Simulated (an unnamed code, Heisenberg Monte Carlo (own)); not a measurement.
# From J_ij to an ordering temperature, by hand: KMnF3

Task: from a short table of exchange couplings for KMnF3, derive the molecular field and what follows from it.

Method: LDA with U = 4 eV on Mn d; plane-wave spin-polarised DFT, collinear, default PAW files, exchange couplings from one run's states, in the unnamed code.

In doubt: couplings from runs with rigid moments are approximate, which bears on exchange couplings and what follows from them.

## (1) The starting structure

Symmetry: Pm-3m, No. 221, cubic system. The conventional cell has a = 4.189 Å, b = 4.189 Å, c = 4.189 Å, α = 90.00°, β = 90.00°, γ = 90.00°. K has 12 F at 2.96 Å nearest. Nearest to Mn lie 6 F at 2.09 Å. F has 2 Mn at 2.09 Å and 4 K at 2.96 Å nearest. Farther neighbours and most contacts between anions are not listed.

## (2) What the run gave

input.yaml

```yaml
crystal:
  lattice:
    - [8.3786, 0.0, 0.0]
    - [4.1893, 4.1893, 0.0]
    - [4.1893, 0.0, 4.1893]
  atoms:
    - { symbol: K, position: [0.75, 0.5, 0.5] }
    - { symbol: K, position: [0.25, 0.5, 0.5] }
    - { symbol: Mn, position: [0.0, 0.0, 0.0], spin: 4.2 }
    - { symbol: Mn, position: [0.5, 0.0, 0.0], spin: -4.2 }
    - { symbol: F, position: [0.25, 0.0, 0.0] }
    - { symbol: F, position: [0.75, 0.0, 0.0] }
    - { symbol: F, position: [0.75, 0.5, 0.0] }
    - { symbol: F, position: [0.25, 0.5, 0.0] }
    - { symbol: F, position: [0.75, 0.0, 0.5] }
    - { symbol: F, position: [0.25, 0.0, 0.5] }
magnetization:
  spin_polarized: true
kpoints:
  mp_grid: { grid: [3, 6, 6] }
  band_path:
    path:
      - [0.0, 0.0, 0.0]
      - [0.0, 0.5, 0.0]
      - [0.25, 0.625, 0.25]
      - [0.75, 0.75, 0.375]
      - [0.0, 0.0, 0.0]
      - [0.5, 0.5, 0.5]
      - [0.5, 0.75, 0.25]
    npoints: 11
hamiltonian:
  xc: lda
  hubbard:
    sites: [{ species: Mn, l: d, u_eff: 4.0, starting_ns: occupation_matrices }]
    projectors: ortho-atomic
scf:
  occupations: { method: fermi_dirac, width: 0.1 }
  lower_state_search: "off"
output:
  write_bands: true
  eigenstates:
    nscf_kmesh: { grid: [4, 8, 8] }
    top_band: c67
    exchange_couplings: { magnetic: [{ species: Mn }] }
checkpoint:
  read: ground.run
```

Run with:

```console
$ dft run input.yaml --threads 4 --pin off --max-ram 8192MiB --backend cpu --events-out ev --progress --plain --runs-dir out
```

Numbers of over 12 decimals in the logs are rounded to 6 here.

What it wrote:

```text
[...]
k-point 1 ↑: bands = [... 41 lower, 3.0973, 3.0973, 4.4979, 4.5148, 8.7353, 10.3279, 10.3279, 10.3386, ... 11 higher]
  k-point 2 ↑: bands = [... 41 lower, 3.2574, 3.2574, 4.3353, 4.4993, 9.7461, 10.3557, 10.3620, 10.3620, ... 11 higher]
  k-point 9 ↓: bands = [... 41 lower, 3.1895, 3.2173, 4.4858, 4.5714, 10.2697, 10.3447, 10.3527, 10.3783, ... 11 higher]
Occupation matrices written to <dir>
[key lines of the parts left out:]
SCF converged after 11 iterations
Magnetization: 0.0000 μB (45.0000 up, 45.0000 down)
Free energy (F): -15443.997758 eV
Fermi energy:    6.668233 eV
```

Wall time 2.1 min (4 threads of Arm Neoverse V2, shared host); peak memory 1.8 GiB; 8.2 min of CPU time.

This run about the antiferromagnetic state, at constrained moments, gave the couplings below. The convention is E = −Σ J_ij e_i·e_j over ordered pairs of unit vectors, so every pair counts twice and J > 0 favours parallel moments. The Mn atoms that carry the moments see the same couplings, so one of them stands for all; s is +1 for neighbours whose moment is parallel in this state and −1 for opposed ones.

| distance (Å) | neighbours z | s | J (meV) |
| --- | --- | --- | --- |
| 4.19 | 6 | -1 | -2.83 |
| 5.92 | 12 | +1 | -0.0375 |

Shells beyond 5.92 Å are left out: from this cut on the running sum stays, over the next shells, within 2.5 % of the sum out to 10.3 Å, so closeness to the program's value is partly built in; the exercise shows the formula.

## (3) Mean-field temperature

Replace the neighbours of one spin by their thermal mean, ⟨e_j⟩ = s_j m ẑ. Since each pair enters the energy twice, the spin feels E = −h e_z with h = 2 J₀ m and J₀ = Σ z s J. A classical unit vector in this field has m = L(h/k_BT), and the Langevin function starts as L(x) ≈ x/3. A solution with m ≠ 0 first appears where 2 J₀/(3 k_BT) = 1.

| distance (Å) | z × s × J | term (meV) | running J₀ (meV) | 2 J₀/3k_B (K) |
| --- | --- | --- | --- | --- |
| 4.19 | 6 × (-1) × (-2.83) | 17.0 | 17.0 | 131 |
| 5.92 | 12 × (+1) × (-0.0375) | -0.450 | 16.5 | 128 |

With k_B = 0.08617 meV/K: T = 2 × 16.53 / (3 × 0.08617) = 128 K. The program, summing all shells, gives 128 K.

## (4) Energies of other orders

The energy of a collinear order is −Σ z s J a spin, with the signs s of that order. Summed by program over every pair out to 10.3 Å, against the free energies of self-consistent runs at a smearing of 0.1 eV (meV a magnetic atom, above «antiferro q=(1/2,1/2,1/2) +−»; q in fractions of the reciprocal vectors of the smallest cell):

| typed order | from the couplings | self-consistent | largest moment (μB) |
| --- | --- | --- | --- |
| antiferro q=(0,1/2,1/2) +− | 10.8 | 10.6 | 4.18 |
| antiferro q=(0,0,1/2) +− | 22.0 | 22.2 | 4.19 |
| ferro + | 34.0 | 34.9 | 4.20 |

## (5) What came out

* J₀ from the table: 16.5 meV
* mean-field temperature by hand: 128 K
* mean-field temperature of the program: 128 K

**Reading.** The table gives J₀ = 16.5 meV and a mean-field temperature of 128 K, 0.42 % from the program's value. Summed by distance, the neighbours at 4.19 Å support the order most, with 17.0 meV. The couplings miss the energies of the other orders by up to 3 %; leaving out the last 1 Å of pairs moves the sums by under 0.01 meV. Fluctuations lower the estimate: 83.9 K by Tyablikov, 86.4 K by Monte Carlo (own code), smoothed heat-capacity peak and 95.4 K by its susceptibility peak, against 128 K in mean field.

**Limits.** In sibling runs with other settings (the kind of rotation and the Hubbard U; 6 of 6 at rigid moments) the mean-field temperature, where this order stays the lowest by its couplings, runs from 100.0 to 395 K. This exercise is set only for crystals whose listed pairs give the program's mean-field value within 4 %, so that agreement is no test of the method. Temperatures are for classical spins of fixed length. The cell is a database entry; whether it is the phase that this substance takes at low temperature was not checked, so the results belong to this structure alone. The program's own search for lower states was off in the run that this rests on.

[Logs and program files are shortened in this print: banners, set-up blocks, solver, clock and traceback lines can be left out without a mark of their own.]

[Logs are printed without paths, hosts, clocks, repeated set-up lines and the standing remarks that a program may print on its own settings, such as how far it seeks lower states.]

[Hosts, paths, dates, database ids (printed as entryN), source tags and the programs' standing remarks are cut or masked in the printed files.]

[Where a cell is said to come from a database of computed structures, the database is the Materials Project.]
